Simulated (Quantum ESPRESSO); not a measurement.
# CaCo2P2: magnetism against biaxial strain

Wanted: the trend of the moments of CaCo2P2 with biaxial strain.

Method: PBEsol; plane waves with GBRV 1.5 PBEsol potentials, no spin-orbit coupling, in Quantum ESPRESSO 7.5.

This is a report of a sequence of runs, with most program output left out.

**1. The structure**

The structure is tetragonal, space group I4/mmm (No. 139). The conventional cell has a = 3.846 Å, b = 3.846 Å, c = 9.520 Å, α = 90.00°, β = 90.00°, γ = 90.00°. Nearest to Ca lie 10 P at 3.00 to 3.48 Å and 8 Co at 3.06 Å. Nearest to Co lie 4 P at 2.22 Å and 4 Co at 2.72 Å and 4 Ca at 3.06 Å. Nearest to P lie 4 Co at 2.22 Å and 5 P at 2.56 to 3.50 Å and 5 Ca at 3.00 to 3.48 Å. Farther neighbours are not listed.

Coordinates:

```cif
data_structure
_symmetry_space_group_name_H-M 'P 1'
_symmetry_Int_Tables_number 1
_cell_length_a 5.4819
_cell_length_b 5.4819
_cell_length_c 5.4819
_cell_angle_alpha 138.934
_cell_angle_beta 138.934
_cell_angle_gamma 59.476
_cell_volume 70.39
loop_
_atom_site_label
_atom_site_type_symbol
_atom_site_fract_x
_atom_site_fract_y
_atom_site_fract_z
_atom_site_occupancy
Ca1 Ca 0.00000 0.00000 0.00000 1
Co2 Co 0.25000 0.75000 0.50000 1
Co3 Co 0.75000 0.25000 0.50000 1
P4 P 0.63433 0.63433 0.00000 1
P5 P 0.36567 0.36567 0.00000 1
```

The cell comes from Materials Project 2023-11-01, a database of computed structures, and need not be the stable phase.

**2. Biaxial 0.94, ferro ++**

Lengths in the Cartesian xy plane scale by the factor; z is kept. Atoms keep their fractional places. Seeded atoms are those given a starting moment.

pw.in reads:

```
&CONTROL
  calculation = 'scf'
  prefix = 'pwscf'
  outdir = './tmp'
  pseudo_dir = './pseudo'
  disk_io = 'nowf'
  tprnfor = .true.
  tstress = .true.
/
&SYSTEM
  ibrav = 0
  nat = 5
  ntyp = 3
  ecutwfc = 40
  ecutrho = 280
  nbnd = 39
  occupations = 'smearing'
  smearing = 'fd'
  degauss = 0.00999582
  nspin = 2
  starting_magnetization(1) = 0
  starting_magnetization(2) = 0.1176
  starting_magnetization(3) = 0
/
&ELECTRONS
  conv_thr = 1d-08
  electron_maxstep = 150
  mixing_beta = 0.3
/
ATOMIC_SPECIES
Ca     40.0780 ca_pbesol_v1.uspp.F.UPF
Co     58.9332 co_pbesol_v1.2.uspp.F.UPF
P      30.9738 p_pbesol_v1.5.uspp.F.UPF
CELL_PARAMETERS bohr
  -3.4154826143    3.4154826143    8.9949861890
   3.4154826143   -3.4154826143    8.9949861890
   3.4154826143    3.4154826143   -8.9949861890
ATOMIC_POSITIONS crystal
Ca      0.0000000000    0.0000000000    0.0000000000
Co      0.2500000000    0.7500000000    0.5000000000
Co      0.7500000000    0.2500000000    0.5000000000
P       0.6343299000    0.6343299000    0.0000000000
P       0.3656701000    0.3656701000    0.0000000000
K_POINTS automatic
10 10 10 0 0 0
```

Started as:

```console
$ OMP_NUM_THREADS=1 mpirun -n 8 pw.x -nk 8 -in pw.in > pw.out
```

It took 4.5 min on 8 MPI ranks of Arm Neoverse N1, shared host; peak memory 1.1 GiB; 36 min of CPU time.

Spin moment in the atom's sphere by atom:

| atom | spin moment in the atom's sphere (μB) |
| --- | --- |
| Ca1 | 0.0000 |
| Co2 | -0.0002 |
| Co3 | -0.0002 |
| P4 | 0.0000 |
| P5 | 0.0000 |

Numbers from this step:

| Property | Result |
| --- | --- |
| smearing term TS | 0.2188 eV |
| pressure | 20.45 GPa |
| magnetization | 0 μB |
| absolute magnetization | 0 μB |
| final state | non-magnetic |

**3. Biaxial 0.94, antiferro +-**

pw.in, as its differences from that of step 2:

```diff
@@ -12,6 +12,6 @@
   nat = 5
-  ntyp = 3
+  ntyp = 4
   ecutwfc = 40
   ecutrho = 280
-  nbnd = 39
+  nbnd = 37
   occupations = 'smearing'
@@ -22,3 +22,4 @@
   starting_magnetization(2) = 0.1176
-  starting_magnetization(3) = 0
+  starting_magnetization(3) = -0.1176
+  starting_magnetization(4) = 0
 /
@@ -31,3 +32,4 @@
 Ca     40.0780 ca_pbesol_v1.uspp.F.UPF
-Co     58.9332 co_pbesol_v1.2.uspp.F.UPF
+Co1    58.9332 co_pbesol_v1.2.uspp.F.UPF
+Co2    58.9332 co_pbesol_v1.2.uspp.F.UPF
 P      30.9738 p_pbesol_v1.5.uspp.F.UPF
@@ -39,4 +41,4 @@
 Ca      0.0000000000    0.0000000000    0.0000000000
-Co      0.2500000000    0.7500000000    0.5000000000
-Co      0.7500000000    0.2500000000    0.5000000000
+Co1     0.2500000000    0.7500000000    0.5000000000
+Co2     0.7500000000    0.2500000000    0.5000000000
 P       0.6343299000    0.6343299000    0.0000000000
```

It took 3.9 min on 8 MPI ranks; peak memory 1.2 GiB; 31 min of CPU time.

Spin moment in the atom's sphere by atom:

| atom | spin moment in the atom's sphere (μB) |
| --- | --- |
| Ca1 | 0.0000 |
| Co2 | 0.0004 |
| Co3 | 0.0004 |
| P4 | 0.0000 |
| P5 | 0.0000 |

Numbers from this step:

```yaml
smearing_term_ts: 0.2188 eV
pressure: 20.35 GPa
magnetization: 0 μB
absolute_magnetization: 0 μB
final_state: non-magnetic
```

**4. Biaxial 0.94, no spin polarisation**

pw.in reads:

```
&CONTROL
  calculation = 'scf'
  prefix = 'pwscf'
  outdir = './tmp'
  pseudo_dir = './pseudo'
  disk_io = 'nowf'
  tprnfor = .true.
  tstress = .true.
/
&SYSTEM
  ibrav = 0
  nat = 5
  ntyp = 3
  ecutwfc = 40
  ecutrho = 280
  nbnd = 37
  occupations = 'smearing'
  smearing = 'fd'
  degauss = 0.00999582
/
&ELECTRONS
  conv_thr = 1d-08
  electron_maxstep = 150
  mixing_beta = 0.3
/
ATOMIC_SPECIES
Ca     40.0780 ca_pbesol_v1.uspp.F.UPF
Co     58.9332 co_pbesol_v1.2.uspp.F.UPF
P      30.9738 p_pbesol_v1.5.uspp.F.UPF
CELL_PARAMETERS bohr
  -3.4154826143    3.4154826143    8.9949861890
   3.4154826143   -3.4154826143    8.9949861890
   3.4154826143    3.4154826143   -8.9949861890
ATOMIC_POSITIONS crystal
Ca      0.0000000000    0.0000000000    0.0000000000
Co      0.2500000000    0.7500000000    0.5000000000
Co      0.7500000000    0.2500000000    0.5000000000
P       0.6343299000    0.6343299000    0.0000000000
P       0.3656701000    0.3656701000    0.0000000000
K_POINTS automatic
10 10 10 0 0 0
```

The job ended after 97 s (8 MPI ranks; peak memory 0.77 GiB).

Numbers from this step:

```
smearing term TS : 0.2188 eV
pressure         : 20.31 GPa
final state      : non-magnetic (no spin polarisation)
```

**5. Biaxial 1.06, ferro ++**

pw.in, as its differences from that of step 4:

```diff
@@ -15,3 +15,3 @@
   ecutrho = 280
-  nbnd = 37
+  nbnd = 39
   occupations = 'smearing'
@@ -19,2 +19,6 @@
   degauss = 0.00999582
+  nspin = 2
+  starting_magnetization(1) = 0
+  starting_magnetization(2) = 0.1176
+  starting_magnetization(3) = 0
 /
@@ -30,5 +34,5 @@
 CELL_PARAMETERS bohr
-  -3.4154826143    3.4154826143    8.9949861890
-   3.4154826143   -3.4154826143    8.9949861890
-   3.4154826143    3.4154826143   -8.9949861890
+  -3.8515016714    3.8515016714    8.9949861890
+   3.8515016714   -3.8515016714    8.9949861890
+   3.8515016714    3.8515016714   -8.9949861890
 ATOMIC_POSITIONS crystal
```

It took 4.5 min on 8 MPI ranks; peak memory 1.2 GiB; 36 min of CPU time.

Numbers from this step:

| Property | Result |
| --- | --- |
| smearing term TS | 0.1998 eV |
| pressure | -15.63 GPa |
| magnetization | 1.4 μB |
| absolute magnetization | 1.559 μB |
| final state | ferromagnetic |
| largest moment | 0.7054 μB |

**6. All points**

The runs not shown differ from these in the moved quantity alone.

Weakly magnetic means a largest site moment between 0.06 and 0.15 μB, which need not be converged. States, by row:

| biaxial | ferro ++ | antiferro +- | no spin polarisation |
| --- | --- | --- | --- |
| 0.94 | non-magnetic | non-magnetic | non-magnetic |
| 0.96 | weakly magnetic | non-magnetic | non-magnetic |
| 0.98 | ferromagnetic | non-magnetic | non-magnetic |
| 1 | ferromagnetic | non-magnetic | non-magnetic |
| 1.02 | ferromagnetic | non-magnetic | non-magnetic |
| 1.04 | ferromagnetic | non-magnetic | non-magnetic |
| 1.06 | ferromagnetic | non-magnetic | non-magnetic |

Table of largest site moment by biaxial:

| biaxial (factor) | ferro ++ (μB) | antiferro +- (μB) |
| --- | --- | --- |
| 0.9400 | 1.5e-4 | 4.4e-4 |
| 0.9600 | 0.123 | 4.8e-4 |
| 0.9800 | 0.323 | 4.2e-4 |
| 1.0000 | 0.440 | 4.1e-4 |
| 1.0200 | 0.535 | 8.9e-4 |
| 1.0400 | 0.622 | 5.3e-4 |
| 1.0600 | 0.705 | 3.5e-4 |

The energy less that of the parallel start by biaxial; values in meV a seeded atom:

| biaxial (factor) | antiferro +- | no spin polarisation |
| --- | --- | --- |
| 0.9400 | 0 | -0.0253 |
| 0.9600 | 0.0329 | 0.00733 |
| 0.9800 | 1.50 | 1.47 |
| 1.0000 | 4.58 | 4.55 |
| 1.0200 | 8.79 | 8.77 |
| 1.0400 | 14.0 | 13.9 |
| 1.0600 | 20.0 | 20.0 |

Table of energy over the lowest by biaxial; values in meV an atom:

| biaxial (factor) | ferro ++ | antiferro +- | no spin polarisation |
| --- | --- | --- | --- |
| 0.9400 | 84.7 | 84.7 | 84.7 |
| 0.9600 | 26.0 | 26.0 | 26.0 |
| 0.9800 | 0 | 0.599 | 0.589 |
| 1.0000 | 1.77 | 3.60 | 3.59 |
| 1.0200 | 27.2 | 30.7 | 30.7 |
| 1.0400 | 72.5 | 78.1 | 78.1 |
| 1.0600 | 134 | 143 | 142 |

**7. Summary of results**

| Item | Value |
| --- | --- |
| moment, parallel start | 1.5e-4 to 0.705 μB |
| states met from these starts | ferromagnetic, non-magnetic and weakly magnetic |

What this shows: The parallel start holds a moment of 0.15 μB or more only at 0.98, 1, 1.02, 1.04 and 1.06. Some or all runs of the second start lost their moments or typed signs, and their energies are those of the state reached. The largest moment of the start antiferro +- lies between 3.5e-4 and 8.9e-4 μB. Energies are free energies at an electronic temperature of 1580 K, which lowers moments and differences where the moments are itinerant.

[Logs and program files are shortened in this print: banners, set-up blocks, solver, clock and traceback lines can be left out without a mark of their own.]

[Logs are printed without paths, hosts, clocks, repeated set-up lines and the standing remarks that a program may print on its own settings, such as how far it seeks lower states.]

[Hosts, paths, dates, database ids (printed as entryN), source tags and the programs' standing remarks are cut or masked in the printed files.]

[Where a cell is said to come from a database of computed structures, the database is the Materials Project.]
